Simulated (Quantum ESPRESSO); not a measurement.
**KBr (Fm-3m): thermal conductivity from displaced supercells**

How well does the lattice of KBr conduct heat, and how do the transport settings change the answer?

What experiment has found for this phase:
- thermal conductivity 3.4 W/m/K near room temperature (given in “Combining the AFLOW GIBBS and Elastic Libraries to efficiently and robustly screen thermo-mechanical properties of solids”, 2017, arXiv:1611.05714)
- thermal conductivity 3.4 W/m/K near room temperature (given in “Predicting the lattice thermal conductivity of solids by solving the Boltzmann transport equation: AFLOW - AAPL an automated, accurate and efficient framework”, 2017, arXiv:1611.05481)

Main program and level: Quantum ESPRESSO 7.5; DFT LDA, scalar-relativistic, plane waves, GBRV ultrasoft pseudopotentials.

### Step 1. Starting point

Symmetry: Fm-3m, No. 225, cubic system. Conventional cell: a = 6.600 Å, b = 6.600 Å, c = 6.600 Å, α = 90.00°, β = 90.00°, γ = 90.00°. K has 6 Br at 3.30 Å nearest. Br has 6 K at 3.30 Å nearest. Farther neighbours and most contacts between anions are not listed.

### Step 2. A first coarse run

A cheap single point shows whether the cell is a metal or an insulator and how far it is from rest; that sets the k-mesh and the occupations of what follows.

probe.in

```
&CONTROL
  calculation = 'scf'
  prefix      = 'x'
  outdir      = './tmp'
  pseudo_dir  = './pseudo'
  tprnfor     = .true.
  tstress     = .true.
  verbosity   = 'high'
/
&SYSTEM
  ibrav       = 0
  nat         = 2
  ntyp        = 2
  ecutwfc     = 40.0
  ecutrho     = 240.0
  occupations = 'smearing'
  smearing    = 'gaussian'
  degauss     = 0.01
/
&ELECTRONS
  conv_thr         = 1.0d-07
  mixing_beta      = 0.7
  electron_maxstep = 100
/
ATOMIC_SPECIES
 K      39.0983  K.upf
 Br     79.9040  Br.upf
CELL_PARAMETERS angstrom
     0.000000000    3.300000000    3.300000000
     3.300000000    0.000000000    3.300000000
     3.300000000    3.300000000    0.000000000
ATOMIC_POSITIONS crystal
 K      0.000000000   0.000000000   0.000000000
 Br     0.500000000   0.500000000   0.500000000
K_POINTS automatic
 6 6 6 0 0 0
```

Command:

```
OMP_NUM_THREADS=1 mpirun -n 8 pw.x -nk 8 -in probe.in > probe.out
```

Output:

```text
Program PWSCF v.7.5

     This program is part of the open-source Quantum ESPRESSO suite
     for quantum simulation of materials; please cite
         "P. Giannozzi et al., J. Phys.:Condens. Matter 21 395502 (2009);
         "P. Giannozzi et al., J. Phys.:Condens. Matter 29 465901 (2017);
         "P. Giannozzi et al., J. Chem. Phys. 152 154105 (2020);
     in publications or presentations arising from this work. More details at

     Message from routine setup:
     using ibrav=0 with symmetry is DISCOURAGED, use correct ibrav instead

     G-vector sticks info
     --------------------
     sticks:   dense  smooth     PW     G-vecs:    dense   smooth      PW
     Sum        1285     847    253                30467    16529    2733

     Using Slab Decomposition

     bravais-lattice index     =            0
     lattice parameter (alat)  =       8.8192  a.u.
     unit-cell volume          =     485.0298 (a.u.)^3
     number of atoms/cell      =            2
     number of atomic types    =            2
     number of electrons       =        16.00
     number of Kohn-Sham states=           12
     kinetic-energy cutoff     =      40.0000  Ry
     charge density cutoff     =     240.0000  Ry
     scf convergence threshold =      1.0E-07
     mixing beta               =       0.7000
     number of iterations used =            8  plain     mixing
     Exchange-correlation=  SLA  PZ   NOGX NOGC
                           (   1   1   0   0   0   0   0)

     celldm(1)=   8.819172  celldm(2)=   0.000000  celldm(3)=   0.000000
     celldm(4)=   0.000000  celldm(5)=   0.000000  celldm(6)=   0.000000

     crystal axes: (cart. coord. in units of alat)
               a(1) = (   0.000000   0.707107   0.707107 )
               a(2) = (   0.707107   0.000000   0.707107 )
               a(3) = (   0.707107   0.707107   0.000000 )

     reciprocal axes: (cart. coord. in units 2 pi/alat)
               b(1) = ( -0.707107  0.707107  0.707107 )
               b(2) = (  0.707107 -0.707107  0.707107 )
               b(3) = (  0.707107  0.707107 -0.707107 )

     PseudoPot. # 1 for K  read from file:
     ./pseudo/K.upf
     Pseudo is Ultrasoft + core correction, Zval =  9.0
     Using radial grid of  841 points,  6 beta functions with:
                l(1) =   0
                l(2) =   0
                l(3) =   1
                l(4) =   1
                l(5) =   2
                l(6) =   2
     Q(r) pseudized with  6 coefficients,  rinner =    1.500   1.500   1.500
                                                       1.500   1.500

     PseudoPot. # 2 for Br read from file:
     ./pseudo/Br.upf
     Pseudo is Ultrasoft + core correction, Zval =  7.0
     Using radial grid of  879 points,  6 beta functions with:
                l(1) =   0
                l(2) =   0
                l(3) =   1
                l(4) =   1
                l(5) =   2
                l(6) =   2
     Q(r) pseudized with  8 coefficients,  rinner =    1.100   1.100   1.100
                                                       1.100   1.100

     atomic species   valence    mass     pseudopotential
     K                 9.00    39.09830     K ( 1.00)
     Br                7.00    79.90400     Br( 1.00)

     48 Sym. Ops., with inversion, found

                                    s                        frac. trans.

      isym =  1     identity

 cryst.   s( 1) = (     1          0          0      )
                  (     0          1          0      )
                  (     0          0          1      )

 cart.    s( 1) = (  1.0000000 -0.0000000  0.0000000 )
                  ( -0.0000000  1.0000000  0.0000000 )
                  ( -0.0000000  0.0000000  1.0000000 )

      isym =  2     180 deg rotation - cart. axis [0,0,1]

 cryst.   s( 2) = (     0          1         -1      )
                  (     1          0         -1      )
                  (     0          0         -1      )

 cart.    s( 2) = ( -1.0000000  0.0000000  0.0000000 )
                  (  0.0000000 -1.0000000  0.0000000 )
                  (  0.0000000 -0.0000000  1.0000000 )

      isym =  3     180 deg rotation - cart. axis [0,1,0]

 cryst.   s( 3) = (     0         -1          1      )
                  (     0         -1          0      )
                  (     1         -1          0      )

 cart.    s( 3) = ( -1.0000000 -0.0000000 -0.0000000 )
                  (  0.0000000  1.0000000 -0.0000000 )
                  (  0.0000000  0.0000000 -1.0000000 )

      isym =  4     180 deg rotation - cart. axis [1,0,0]

 cryst.   s( 4) = (    -1          0          0      )
                  (    -1          0          1      )
                  (    -1          1          0      )

 cart.    s( 4) = (  1.0000000  0.0000000 -0.0000000 )
                  ( -0.0000000 -1.0000000 -0.0000000 )
                  ( -0.0000000 -0.0000000 -1.0000000 )

      isym =  5     180 deg rotation - cart. axis [1,1,0]

 cryst.   s( 5) = (    -1          0          1      )
[...]
cart.    s( 5) = ( -0.0000000  1.0000000 -0.0000000 )
[...]
isym =  6     180 deg rotation - cart. axis [1,-1,0]

 cryst.   s( 6) = (     0         -1          0      )
[...]
cart.    s( 6) = (  0.0000000 -1.0000000 -0.0000000 )
[...]
isym =  7      90 deg rotation - cart. axis [0,0,-1]

 cryst.   s( 7) = (     0          1          0      )
[...]
cart.    s( 7) = (  0.0000000  1.0000000  0.0000000 )
[...]
isym =  8      90 deg rotation - cart. axis [0,0,1]

 cryst.   s( 8) = (     1          0         -1      )
[...]
cart.    s( 8) = ( -0.0000000 -1.0000000  0.0000000 )
[...]
isym =  9     180 deg rotation - cart. axis [1,0,1]

 cryst.   s( 9) = (    -1          1          0      )
[...]
cart.    s( 9) = (  0.0000000  0.0000000  1.0000000 )
[...]
isym = 10     180 deg rotation - cart. axis [-1,0,1]

 cryst.   s(10) = (     0          0         -1      )
[...]
cart.    s(10) = ( -0.0000000  0.0000000 -1.0000000 )
[...]
isym = 11      90 deg rotation - cart. axis [0,1,0]

 cryst.   s(11) = (     0          0          1      )
[...]
cart.    s(11) = ( -0.0000000 -0.0000000  1.0000000 )
[...]
isym = 12      90 deg rotation - cart. axis [0,-1,0]

 cryst.   s(12) = (     1         -1          0      )
[...]
7.0540   8.7441  10.6367  10.6373

     occupation numbers
     1.0000   1.0000   1.0000   1.0000   1.0000   1.0000   1.0000   1.0000
     0.0000   0.0000   0.0000   0.0000

          k = 0.2357 0.0000-0.0000 (  2061 PWs)   bands (ev):

   -26.6454 -11.5901 -10.3230 -10.3230 -10.2480   0.3217   0.7195   0.7195
     5.6644   7.5185   8.8586   8.8586

     occupation numbers
     1.0000   1.0000   1.0000   1.0000   1.0000   1.0000   1.0000   1.0000
     0.0000   0.0000   0.0000   0.0000

          k = 0.3536 0.1179-0.1179 (  2059 PWs)   bands (ev):

   -26.6428 -11.6192 -10.3294 -10.3277 -10.2033  -0.0375   0.5412   0.5940
     6.6263   7.4116   9.5500   9.6203

     occupation numbers
     1.0000   1.0000   1.0000   1.0000   1.0000   1.0000   1.0000   1.0000
     0.0000   0.0000   0.0000   0.0000

          k =-0.2357-0.4714 0.4714 (  2070 PWs)   bands (ev):

   -26.6408 -11.6507 -10.3381 -10.3281 -10.1543  -0.2740   0.3725   0.4725
     7.2511   8.3194   9.7886  10.1241

     occupation numbers
     1.0000   1.0000   1.0000   1.0000   1.0000   1.0000   1.0000   1.0000
     0.0000   0.0000   0.0000   0.0000

          k =-0.1179-0.3536 0.3536 (  2071 PWs)   bands (ev):

   -26.6413 -11.6552 -10.3454 -10.3197 -10.1460  -0.2387   0.4117   0.4691
     7.2306   8.2408   9.5991   9.6459

     occupation numbers
     1.0000   1.0000   1.0000   1.0000   1.0000   1.0000   1.0000   1.0000
     0.0000   0.0000   0.0000   0.0000

          k = 0.0000-0.2357 0.2357 (  2071 PWs)   bands (ev):

[...]
occupation numbers
[...]
k = 0.4714 0.0000-0.0000 (  2064 PWs)   bands (ev):

[...]
occupation numbers
[...]
k =-0.1179-0.5893 0.5893 (  2074 PWs)   bands (ev):

[...]
occupation numbers
[...]
k =-0.0000-0.4714 0.4714 (  2079 PWs)   bands (ev):

[...]
occupation numbers
[...]
k =-0.7071 0.0000 0.0000 (  2068 PWs)   bands (ev):

   -26.6394 -11.4543 -10.4131 -10.3526 -10.3526  -0.0418   0.5134   0.5134
     6.3773   7.6671   9.9496  10.0165

     occupation numbers
     1.0000   1.0000   1.0000   1.0000   1.0000   1.0000   1.0000   1.0000
     0.0000   0.0000   0.0000   0.0000

          k =-0.2357-0.4714 0.7071 (  2071 PWs)   bands (ev):

   -26.6408 -11.5972 -10.3565 -10.3371 -10.2096  -0.1055   0.4161   0.4489
     7.3650   7.5331   9.4122  10.3405

     occupation numbers
     1.0000   1.0000   1.0000   1.0000   1.0000   1.0000   1.0000   1.0000
     0.0000   0.0000   0.0000   0.0000

          k =-0.1179-0.3536 0.5893 (  2072 PWs)   bands (ev):

   -26.6398 -11.5848 -10.3672 -10.3533 -10.2053  -0.0640   0.2549   0.3940
     7.7111   8.1113   9.0663   9.7065

     occupation numbers
     1.0000   1.0000   1.0000   1.0000   1.0000   1.0000   1.0000   1.0000
     0.0000   0.0000   0.0000   0.0000

          k =-0.7071 0.2357 0.0000 (  2090 PWs)   bands (ev):

   -26.6394 -11.5188 -10.3985 -10.3678 -10.2602   0.0676   0.3079   0.3396
     7.1175   8.4124   8.8085   9.7986

     occupation numbers
     1.0000   1.0000   1.0000   1.0000   1.0000   1.0000   1.0000   1.0000
     0.0000   0.0000   0.0000   0.0000

     the Fermi energy is     1.9964 ev

!    total energy              =    -103.77743876 Ry
     estimated scf accuracy    <       0.00000002 Ry
     smearing contrib. (-TS)   =      -0.00000000 Ry
     internal energy E=F+TS    =    -103.77743876 Ry

     The total energy is F=E-TS. E is the sum of the following terms:
     one-electron contribution =     -29.56214680 Ry
     hartree contribution      =      19.34584554 Ry
     xc contribution           =     -34.76326232 Ry
     ewald contribution        =     -58.79787518 Ry

     convergence has been achieved in   7 iterations

     Forces acting on atoms (cartesian axes, Ry/au):

     atom    1 type  1   force =     0.00000000   -0.00000000   -0.00000000
     atom    2 type  2   force =    -0.00000000    0.00000000    0.00000000
     The non-local contrib.  to forces
     atom    1 type  1   force =     0.00000000   -0.00000000   -0.00000000
     atom    2 type  2   force =     0.00000000    0.00000000    0.00000000
     The ionic contribution  to forces
     atom    1 type  1   force =     0.00000000    0.00000000    0.00000000
     atom    2 type  2   force =     0.00000000   -0.00000000    0.00000000
     The local contribution  to forces
     atom    1 type  1   force =     0.00000000    0.00000000    0.00000000
     atom    2 type  2   force =    -0.00000000   -0.00000000   -0.00000000
     The core correction contribution to forces
     atom    1 type  1   force =     0.00000000    0.00000000    0.00000000
     atom    2 type  2   force =    -0.00000000    0.00000000   -0.00000000
     The Hubbard contrib.    to forces
     atom    1 type  1   force =     0.00000000    0.00000000    0.00000000
     atom    2 type  2   force =     0.00000000    0.00000000    0.00000000
     The SCF correction term to forces
     atom    1 type  1   force =    -0.00000000    0.00000000    0.00000000
     atom    2 type  2   force =     0.00000000    0.00000000    0.00000000

     Total force =     0.000000     Total SCF correction =     0.000000

     Computing stress (Cartesian axis) and pressure

          total   stress  (Ry/bohr**3)                   (kbar)     P=      -22.38
  -0.00015216  -0.00000000  -0.00000000          -22.38       -0.00       -0.00
  -0.00000000  -0.00015216  -0.00000000           -0.00      -22.38       -0.00
  -0.00000000  -0.00000000  -0.00015216           -0.00       -0.00      -22.38

     kinetic stress (kbar)   5474.59      0.00      0.00
                                0.00   5474.59      0.00
                                0.00      0.00   5474.59

     local   stress (kbar)   -834.95     -0.00      0.00
                               -0.00   -834.95      0.00
                                0.00      0.00   -834.95

     nonloc. stress (kbar)    964.79     -0.00     -0.00
                               -0.00    964.79     -0.00
                               -0.00     -0.00    964.79

     hartree stress (kbar)   1955.81      0.00      0.00
                                0.00   1955.81      0.00
                                0.00      0.00   1955.81

     exc-cor stress (kbar)   4730.38      0.00      0.00
                                0.00   4730.38      0.00
                                0.00      0.00   4730.38

     corecor stress (kbar)  -6368.71     -0.00     -0.00
                               -0.00  -6368.71     -0.00
                               -0.00     -0.00  -6368.71

     ewald   stress (kbar)  -5944.28      0.00      0.00
                                0.00  -5944.28      0.00
                                0.00      0.00  -5944.28

     hubbard stress (kbar)      0.00      0.00      0.00
                                0.00      0.00      0.00
                                0.00      0.00      0.00

     DFT-D   stress (kbar)      0.00      0.00      0.00
[...]
XDM     stress (kbar)      0.00      0.00      0.00
[...]
dft-nl  stress (kbar)      0.00      0.00      0.00
                                0.00      0.00      0.00
                                0.00      0.00      0.00

     TS-vdW  stress (kbar)      0.00      0.00      0.00
                                0.00      0.00      0.00
                                0.00      0.00      0.00

     MDB     stress (kbar)      0.00      0.00      0.00
                                0.00      0.00      0.00
                                0.00      0.00      0.00

     3D-RISM stress (kbar)      0.00      0.00      0.00
                                0.00      0.00      0.00
                                0.00      0.00      0.00

     Writing all to output data dir ./tmp/x.save/ :
     XML data file, charge density, pseudopotentials, collected wavefunctions

   JOB DONE.
```

Run time: 2.6 s. Hardware: 8 MPI ranks of Arm Neoverse V1, shared host.

This step gave:

| Item | Value |
| --- | --- |
| volume per atom | 35.94 Å³ |
| pressure | -2.238 GPa |
| gap on the k-mesh | 4.028 eV |

The start is under -2.2 GPa at this level and looks like an insulator or semiconductor on this mesh.

(Part 1 of 5 ends here.)

[Logs are printed without paths, hosts, clocks, repeated set-up lines and the standing remarks that a program may print on its own settings, such as how far it seeks lower states.]

[Hosts, paths, dates, database ids (printed as entryN), source tags and the programs' standing remarks are cut or masked in the printed files.]

[A step with changed settings may run another functional than the one named; its input shows which.]

[Pressures of single members of a volume series are the stress at the run's cutoff; with an incomplete basis they can lie off −dE/dV of the same runs, and they are not shown converged.]
